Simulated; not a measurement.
## GdAlGe: parallel and opposed starts

Wanted: the moments of GdAlGe and the energy of each order that was tried.

Method: LDA with U = 6 eV on Gd f; plane-wave spin-polarised DFT, collinear, default PAW files, self-consistent single point.

## (1) Set-up

The structure is tetragonal, space group I4_1md (No. 109). Conventional cell: a = 4.195 Å, b = 4.195 Å, c = 14.696 Å, α = 90.00°, β = 90.00°, γ = 90.00°. Nearest to Gd lie 6 Ge at 3.20 to 3.25 Å and 6 Al at 3.21 to 3.22 Å. Nearest to Al lie 3 Ge at 2.43 to 2.44 Å and 6 Gd at 3.21 to 3.22 Å. Nearest to Ge lie 3 Al at 2.43 to 2.44 Å and 6 Gd at 3.20 to 3.25 Å. Farther neighbours are not listed.

Coordinates:

```cif
data_structure
_symmetry_space_group_name_H-M 'P 1'
_symmetry_Int_Tables_number 1
_cell_length_a 7.9243
_cell_length_b 7.9243
_cell_length_c 7.9243
_cell_angle_alpha 149.300
_cell_angle_beta 149.300
_cell_angle_gamma 43.969
_cell_volume 129.33
loop_
_atom_site_label
_atom_site_type_symbol
_atom_site_fract_x
_atom_site_fract_y
_atom_site_fract_z
_atom_site_occupancy
Gd1 Gd 0.33140 0.33140 0.00000 1
Gd2 Gd 0.08140 0.58140 0.50000 1
Al3 Al 0.91531 0.91531 0.00000 1
Al4 Al 0.66531 0.16531 0.50000 1
Ge5 Ge 0.75029 0.75029 0.00000 1
Ge6 Ge 0.50029 0.00029 0.50000 1
```

## (2) Start 1: ferro ++

The first start has every moment pointing the same way.

The input, input.yaml:

```yaml
crystal:
  lattice:
    - [-2.097656, 2.097656, 7.348091]
    - [2.097656, -2.097656, 7.348091]
    - [2.097656, 2.097656, -7.348091]
  atoms:
    - { symbol: Gd, position: [0.331398, 0.331398, 0.0], spin: 7.0 }
    - { symbol: Gd, position: [0.081398, 0.581398, 0.5], spin: 7.0 }
    - { symbol: Al, position: [0.915308, 0.915308, 0.0] }
    - { symbol: Al, position: [0.665308, 0.165308, 0.5] }
    - { symbol: Ge, position: [0.750294, 0.750294, 0.0] }
    - { symbol: Ge, position: [0.500294, 0.000294, 0.5] }
magnetization:
  spin_polarized: true
kpoints:
  mp_grid: { grid: [12, 12, 12] }
hamiltonian:
  xc: lda
  hubbard:
    sites: [{ species: Gd, l: f, u_eff: 6.0 }]
    projectors: ortho-atomic
scf:
  occupations: { method: fermi_dirac, width: 0.15 }
  lower_state_search: "off"
checkpoint:
  write: ground.run
  compress: false
  write_wavefunctions: false
  write_every: 100000
```

Started as:

```
$ dft run input.yaml --threads 4 --pin off --max-ram 8192MiB --backend cpu --events-out ev --progress --plain --runs-dir out
```

Numbers of over 12 decimals in the logs are rounded to 6 here.

Log:

```text
basis.fft_grid_basis auto: the FFT boxes are laid along the combinations [[1, 0, 1], [0, 1, 1], [0, 0, 1]] of the cell's own vectors, 4.195, 4.195 and 7.924 Å long. The dense box has 30×30×54 points. Along the cell's own vectors, as sized, it would have 54×54×54, 3.24 times as many. Of the 8 symmetry operations that the crystal satisfies within crystal.symmetry.tolerance (time reversal apart; of a slab, those that ke [...]
band count auto-derived: 52, from the close of a first SCF at 51 (N_el = 70.0; filled up to band 35; 51 by the electrons, moments and atoms)
Engine: dft, x86_64-unknown-linux-gnu
Pseudopotentials: kind: paw
Pseudopotential: Gd, paw, valence charge 18, recommended cutoff 420 eV (normal), Gd.paw
Pseudopotential: Al, paw, valence charge 3, recommended cutoff 420 eV (normal), Al.paw
Pseudopotential: Ge, paw, valence charge 14, recommended cutoff 420 eV (normal), Ge.paw
Functional definition: SPW92
  exchange = slater_x
  correlation = pw_c
Crystal: 6 atoms, lattice volume = 129.331 Å³
Basis set: ecut = 420 eV, 2533 PW (Γ), FFT grids on a1+a3, a2+a3, a3
Bands: 51, of which v1, the nominal top of the filled ones, is band 35 counted from 1 (34 counted from 0)
Symmetry: 8 space group operations
Space group: I41md (ITA 109), of the structure as read, at distance tolerance 5.1e-5 Å
Magnetic group: BNS 109.239 (UNI 899), of the structure as read, at distance tolerance 5.1e-5 Å
k-points: 163 of 1728 (time reversal used)
Non-local potential: Gd, projectors of the file, l = 0: 3, l = 1: 2, l = 2: 2, l = 3: 3
Non-local potential: Al, projectors of the file, l = 0: 2, l = 1: 2, l = 2: 1
Non-local potential: Ge, projectors of the file, l = 0: 2, l = 1: 2, l = 2: 3, l = 3: 1
PAW form: soft (Blöchl's): semilocal exchange-correlation on the pseudo side does not see the compensation charge
PAW frozen core: Gd, regenerated for the run's functional, and the local potential with it (the file was generated under x = pbe(κ = 0.804, μ = 0.219515), c = pbe(β = 0.066725))
PAW frozen core: Al, regenerated for the run's functional, and the local potential with it (the file was generated under x = pbe(κ = 0.804, μ = 0.219515), c = pbe(β = 0.066725))
PAW frozen core: Ge, regenerated for the run's functional, and the local potential with it (the file was generated under x = pbe(κ = 0.804, μ = 0.219515), c = pbe(β = 0.066725))
PAW one-centre angular grid: Gd, 590 points (default); XC on 64 Gauss nodes
PAW one-centre angular grid: Al, 110 points (default); XC on 64 Gauss nodes
PAW one-centre angular grid: Ge, 590 points (default); XC on 64 Gauss nodes
Initial density: superposition of atomic densities (chi_scale 0.1, normalization cell, long waves kept (reshape's long-wave potential 0.00 eV rms))
Starting moments: Σ|m| = 14 μB on 2 of 6 sites
Initial wavefunctions: pseudopotential atomic-orbital guess
Functional: x = slater, c = lda
SCF iter   1: F=—  HF=-27709.658829 eV  |F-HF|=—  |Δ(HF+E_count)|=         —  Δρ=2.09e-1 (↑1.79e-1 ↓2.09e-1)  dr2=2.50e0  dr2_m=4.42e1  M=14.692 μB ∫|m|=15.058 μB  β_m=1.00  ethr=3.10e-3  ⟨swp⟩=6.8  Hψ=63788  notcnv=0
preconditioner: auto → Kerker (q_TF=auto, 2.463 Å⁻¹)  [metal: Δε(μ)=0.007 eV  Ē_g=15.329 eV  σ=0.150 eV  W_gap=0.01  n_scr=32 (ndim 8)  ℏωp=26.5 eV  f_vac=0.000  D(μ)=2.12/eV (n_scr^D=12)]
spin=Collinear: Kerker preconditioning applied to the charge; magnetization (m = ρ↑ − ρ↓) channel mixes plain (no charge-response kernel on spin).
SCF iter   2: F=—  HF=-27701.831544 eV  |F-HF|=—  |Δ(HF+E_count)|=    7.83e0  Δρ=2.53e-2 (↑1.35e-2 ↓2.53e-2)  dr2=1.16e0  dr2_m=1.84e-1  M=14.280 μB ∫|m|=14.685 μB  β_m=0.30  ethr=3.10e-3  ⟨swp⟩=2.1  Hψ=35870  notcnv=0  defer=10
SCF iter   3: F=—  HF=-27709.114090 eV  |F-HF|=—  |Δ(HF+E_count)|=    7.28e0  Δρ=1.19e-2 (↑1.16e-2 ↓1.19e-2)  dr2=6.39e-2  dr2_m=1.46e-1  M=14.256 μB ∫|m|=14.610 μB  β_m=0.30  ethr=1.65e-3  ⟨swp⟩=2.3  Hψ=34630  notcnv=0  defer=10
SCF iter   4: F=—  HF=-27711.896467 eV  |F-HF|=—  |Δ(HF+E_count)|=    2.78e0  Δρ=8.30e-3 (↑8.30e-3 ↓7.50e-3)  dr2=1.40e-2  dr2_m=7.15e-2  M=14.243 μB ∫|m|=14.568 μB  β_m=0.30  ethr=9.13e-5  ⟨swp⟩=2.5  Hψ=33106  notcnv=0  defer=5
SCF iter   5: F=—  HF=-27713.221216 eV  |F-HF|=—  |Δ(HF+E_count)|=    1.32e0  Δρ=6.13e-3 (↑6.13e-3 ↓4.57e-3)  dr2=6.97e-3  dr2_m=3.30e-2  M=14.230 μB ∫|m|=14.541 μB  β_m=0.30  ethr=2.00e-5  ⟨swp⟩=2.0  Hψ=32454  notcnv=0  defer=5
SCF iter   6: F=—  HF=-27713.863896 eV  |F-HF|=—  |Δ(HF+E_count)|=   6.43e-1  Δρ=3.61e-3 (↑3.61e-3 ↓3.22e-3)  dr2=3.89e-4  dr2_m=1.37e-2  M=14.222 μB ∫|m|=14.523 μB  β_m=0.30  ethr=9.96e-6  ⟨swp⟩=2.0  Hψ=31677  notcnv=0  defer=1
SCF iter   7: F=—  HF=-27714.181823 eV  |F-HF|=—  |Δ(HF+E_count)|=   3.18e-1  Δρ=2.56e-3 (↑2.56e-3 ↓2.14e-3)  dr2=4.32e-4  dr2_m=6.47e-3  M=14.216 μB ∫|m|=14.509 μB  β_m=0.30  ethr=5.56e-7  ⟨swp⟩=3.2  Hψ=34729  notcnv=0
SCF iter   8: F=—  HF=-27714.340981 eV  |F-HF|=—  |Δ(HF+E_count)|=   1.59e-1  Δρ=1.59e-3 (↑1.45e-3 ↓1.59e-3)  dr2=3.04e-5  dr2_m=2.73e-3  M=14.211 μB ∫|m|=14.497 μB  β_m=0.30  ethr=5.56e-7  ⟨swp⟩=2.0  Hψ=31481  notcnv=0
SCF iter   9: F=—  HF=-27714.420152 eV  |F-HF|=—  |Δ(HF+E_count)|=   7.92e-2  Δρ=1.07e-3 (↑1.01e-3 ↓1.07e-3)  dr2=1.09e-5  dr2_m=1.28e-3  M=14.208 μB ∫|m|=14.489 μB  β_m=0.30  ethr=4.35e-8  ⟨swp⟩=3.0  Hψ=35968  notcnv=0
Mixer restart at iter 9: flushing history
spin-set hold released at iteration 9 (site moments contracting): the magnetisation degrees of freedom join the quasi-Newton model from the next iteration; the mixer history was flushed
SCF iter  10: F=—  HF=-27714.459639 eV  |F-HF|=—  |Δ(HF+E_count)|=   3.95e-2  Δρ=7.39e-4 (↑7.06e-4 ↓7.39e-4)  dr2=9.18e-6  dr2_m=6.16e-4  M=14.205 μB ∫|m|=14.484 μB  β_m=0.65  ethr=1.55e-8  ⟨swp⟩=3.1  Hψ=36689  notcnv=0
SCF iter  11: F=—  HF=-27714.498975 eV  |F-HF|=—  |Δ(HF+E_count)|=   3.93e-2  Δρ=2.61e-4 (↑2.61e-4 ↓1.03e-4)  dr2=4.29e-5  dr2_m=3.77e-5  M=14.199 μB ∫|m|=14.468 μB  β_m=0.72  ethr=1.31e-8  ⟨swp⟩=3.3  Hψ=44189  notcnv=0
SCF iter  12: F=—  HF=-27714.498971 eV  |F-HF|=—  |Δ(HF+E_count)|=   4.77e-6  Δρ=4.46e-5 (↑4.13e-5 ↓4.46e-5)  dr2=1.31e-6  dr2_m=1.95e-6  M=14.200 μB ∫|m|=14.468 μB  β_m=0.77  ethr=1.31e-8  ⟨swp⟩=2.3  Hψ=29082  notcnv=0
SCF iter  13: F=—  HF=-27714.498969 eV  |F-HF|=—  |Δ(HF+E_count)|=   1.31e-6  Δρ=4.13e-5 (↑4.13e-5 ↓1.17e-5)  dr2=3.06e-6  dr2_m=4.86e-7  M=14.199 μB ∫|m|=14.468 μB  β_m=0.69  ethr=1.87e-9  ⟨swp⟩=2.5  Hψ=30680  notcnv=0
SCF iter  14: F=—  HF=-27714.498968 eV  |F-HF|=—  |Δ(HF+E_count)|=   1.35e-6  Δρ=1.79e-5 (↑1.79e-5 ↓5.59e-6)  dr2=6.14e-7  dr2_m=1.01e-7  M=14.199 μB ∫|m|=14.467 μB  β_m=0.85  ethr=1.87e-9  ⟨swp⟩=2.0  Hψ=28103  notcnv=0
SCF iter  15: F=-27714.498968 eV  HF=-27714.498968 eV  |F-HF|=6.23e-8  |Δ(HF+E_count)|=   3.74e-7  Δρ=3.90e-6 (↑3.90e-6 ↓1.62e-6)  dr2=3.15e-8  dr2_m=5.21e-9  M=14.199 μB ∫|m|=14.467 μB  ethr=1.43e-10  ⟨swp⟩=2.6  Hψ=57270  notcnv=0
SCF 1, on 51 bands, converged in 15 iterations: F = -27714.498968 eV; the run's SCF on all bands comes behind
  greatest PAW one-centre occupation: 0.998 electrons in one spin orbital (limit 2), on the Ge atom at site 4 (counted from 0), in its partial waves of l = 2
The result of the SCF on 51 bands, without forces or a stress, told ahead of the SCF on all bands, whose result is the run's:
SCF converged after 15 iterations
Magnetization: 14.1995 μB (42.0997 up, 27.9003 down)
Absolute magnetization: 14.4675 μB (∫|ρ↑−ρ↓|, with the PAW one-centre terms)
Spin contamination: 0.0666 ħ² per cell (⟨S²⟩ above its minimum at these occupations)
Per-site moments (μB) at R_I (Å): [(7.085819, 1.318774), (7.085819, 1.318774), (-0.013290, 1.000344), (-0.013290, 1.000344), (-0.026476, 1.000344), (-0.026476, 1.000344)]
Free energy (F): -27714.498968 eV
Harris-Foulkes:  -27714.498968 eV  (|F-HF|=6.23e-8)
Internal energy: -27714.374040 eV  (E = F + TS)
E sigma→0 (E₀):  -27714.436504 eV
Entropy (-TS):   -0.124928 eV (-20.821 meV/atom)
Fermi energy:    11.480068 eV
--- Per-component energies (eV) ---
  E_band       = -338.274607
  E_kinetic    = 1082.792677
  E_local      = -9140.849762  (includes V_loc(G=0)·N_el)
  E_nonlocal   = 1448.639024
  E_hartree    = 3934.286550
  E_xc         = -695.663367
  E_vxc        = -698.876203  (∫ρ·V_xc dr)
  E_hubbard    = 0.167762  (on-site DFT+U / exact-exchange correction)
  E_vhub       = -41.745398  (the Hubbard potential's part of the band-sum identity)
  E_paw        = -17258.108802  (= ΣΔE_a)
  E_vpaw       = -856.818344  (= ΣTr[D̂ρ^β])
  E_aug_tail   = 0.000610  (compensation charges beyond the density's cutoff)
  E_ewald      = -7092.124883
  E_core_change = 6.486152  (= ΣΔE_core)
  E_smearing   = -0.124928  (= −TS)
  E_closure    = 0.000000  (closes the sum)
  Σ components = -27714.498968   (vs F -27714.498968, Δ=0.00e0)
--- Band table (eV; the first three rows and the last of 326) ---
  k-point 0 ↑: bands = [... 31 lower, 2.9581, 2.9581, 2.9899, 4.5523, 9.0709, 9.0709, 9.0763, 9.6051, ... 12 higher]
  k-point 1 ↑: bands = [... 31 lower, 2.9571, 2.9579, 2.9966, 4.6481, 8.3952, 8.5315, 9.0492, 9.5090, ... 12 higher]
  k-point 2 ↑: bands = [... 31 lower, 2.9558, 2.9566, 3.0114, 4.8848, 7.6736, 7.6838, 8.4716, 9.3837, ... 12 higher]
  k-point 162 ↓: bands = [... 31 lower, 13.2295, 13.8141, 13.8141, 13.8397, 13.8397, 13.9288, 13.9288, 14.0345, ... 12 higher]
Of that result alone: the search or the solves at the SCF's close seem to have found levels that the self-consistency loop had missed (the run counts 1). By its estimate they hold under 1e-12 electrons; where the run keeps them, the occupations were computed again with them
Bands: 52, of which v1, the nominal top of the filled ones, is band 35 counted from 1 (34 counted from 0)
Initial density: handed on by an earlier stage of this run
Starting moments: Σ|m| = 14 μB on 2 of 6 sites; this step starts from the density that it was given
iter 1 solved again at ethr=6.26e-8 eV; its pass at ethr=3.10e-3 eV (dr2=4.38e-5 eV) is discarded
SCF iter   1: F=—  HF=-27714.498968 eV  |F-HF|=—  |Δ(HF+E_count)|=         —  Δρ=3.91e-6 (↑3.91e-6 ↓1.69e-6)  dr2=3.48e-8  dr2_m=5.17e-9  M=14.199 μB ∫|m|=14.467 μB  β_m=0.30  ethr=6.26e-8  ⟨swp⟩=4.0  Hψ=119718  notcnv=0
preconditioner: auto → Kerker (q_TF=auto, 2.463 Å⁻¹)  [metal: Δε(μ)=0.022 eV  Ē_g=17.165 eV  σ=0.150 eV  W_gap=0.04  n_scr=32 (ndim 8)  ℏωp=26.5 eV  f_vac=0.000  D(μ)=1.57/eV (n_scr^D=2)]
spin=Collinear: Kerker preconditioning applied to the charge; magnetization (m = ρ↑ − ρ↓) channel mixes plain (no charge-response kernel on spin).
SCF iter   2: F=-27714.498968 eV  HF=-27714.498968 eV  |F-HF|=1.02e-8  |Δ(HF+E_count)|=   4.49e-8  Δρ=1.89e-6 (↑1.89e-6 ↓1.22e-6)  dr2=1.01e-8  dr2_m=1.64e-9  M=14.199 μB ∫|m|=14.467 μB  ethr=4.98e-11  ⟨swp⟩=7.2  Hψ=64193  notcnv=0
SCF 2 converged in 2 iterations: F = -27714.498968 eV  dr2 = 1.01e-8
  greatest PAW one-centre occupation: 0.998 electrons in one spin orbital (limit 2), on the Ge atom at site 5 (counted from 0), in its partial waves of l = 2
SCF converged after 17 iterations (15 of them on 51 bands)
Magnetization: 14.1995 μB (42.0997 up, 27.9003 down)
Absolute magnetization: 14.4675 μB (∫|ρ↑−ρ↓|, with the PAW one-centre terms)
Spin contamination: 0.0666 ħ² per cell (⟨S²⟩ above its minimum at these occupations)
Per-site moments (μB) at R_I (Å): [(7.085821, 1.318774), (7.085821, 1.318774), (-0.013290, 1.000344), (-0.013290, 1.000344), (-0.026476, 1.000344), (-0.026476, 1.000344)]
Free energy (F): -27714.498968 eV
Harris-Foulkes:  -27714.498968 eV  (|F-HF|=1.02e-8)
Internal energy: -27714.374040 eV  (E = F + TS)
E sigma→0 (E₀):  -27714.436504 eV
Entropy (-TS):   -0.124928 eV (-20.821 meV/atom)
Fermi energy:    11.480060 eV
--- Per-component energies (eV) ---
  E_band       = -338.276553
  E_kinetic    = 1082.793816
  E_local      = -9140.853406  (includes V_loc(G=0)·N_el)
  E_nonlocal   = 1448.639085
  E_hartree    = 3934.289298
  E_xc         = -695.663641
  E_vxc        = -698.876536  (∫ρ·V_xc dr)
  E_hubbard    = 0.167772  (on-site DFT+U / exact-exchange correction)
  E_vhub       = -41.745393  (the Hubbard potential's part of the band-sum identity)
  E_paw        = -17258.108843  (= ΣΔE_a)
  E_vpaw       = -856.819063  (= ΣTr[D̂ρ^β])
  E_aug_tail   = 0.000610  (compensation charges beyond the density's cutoff)
  E_ewald      = -7092.124883
  E_core_change = 6.486152  (= ΣΔE_core)
  E_smearing   = -0.124928  (= −TS)
  E_closure    = -0.000000  (closes the sum)
  Σ components = -27714.498968   (vs F -27714.498968, Δ=0.00e0)
--- Band table (eV; the first three rows and the last of 326) ---
  k-point 0 ↑: bands = [... 31 lower, 2.9579, 2.9579, 2.9897, 4.5523, 9.0709, 9.0709, 9.0763, 9.6051, ... 13 higher]
  k-point 1 ↑: bands = [... 31 lower, 2.9569, 2.9577, 2.9964, 4.6481, 8.3952, 8.5315, 9.0492, 9.5090, ... 13 higher]
  k-point 2 ↑: bands = [... 31 lower, 2.9556, 2.9564, 3.0112, 4.8848, 7.6736, 7.6838, 8.4716, 9.3837, ... 13 higher]
  k-point 162 ↓: bands = [... 31 lower, 13.2295, 13.8140, 13.8140, 13.8396, 13.8396, 13.9286, 13.9286, 14.0343, ... 13 higher]
Occupation matrices written to <dir>
```

It took 2.1 min on 4 threads of Intel Xeon 6975P-C (Granite Rapids), shared host; peak memory 1.9 GiB; 7.9 min of CPU time.

Site moment by atom:

| atom | site moment (μB) |
| --- | --- |
| Gd1 | 7.09 |
| Gd2 | 7.09 |
| Al3 | -0.01 |
| Al4 | -0.01 |
| Ge5 | -0.03 |
| Ge6 | -0.03 |

The run ends ferromagnetic, with moments up to 7.09 μB.

[end of part 1 of 2]

[Logs and program files are shortened in this print: banners, set-up blocks, solver, clock and traceback lines can be left out without a mark of their own.]

[Logs are printed without paths, hosts, clocks, repeated set-up lines and the standing remarks that a program may print on its own settings, such as how far it seeks lower states.]

[Hosts, paths, dates, database ids (printed as entryN), source tags and the programs' standing remarks are cut or masked in the printed files.]

[Where a cell is said to come from a database of computed structures, the database is the Materials Project.]
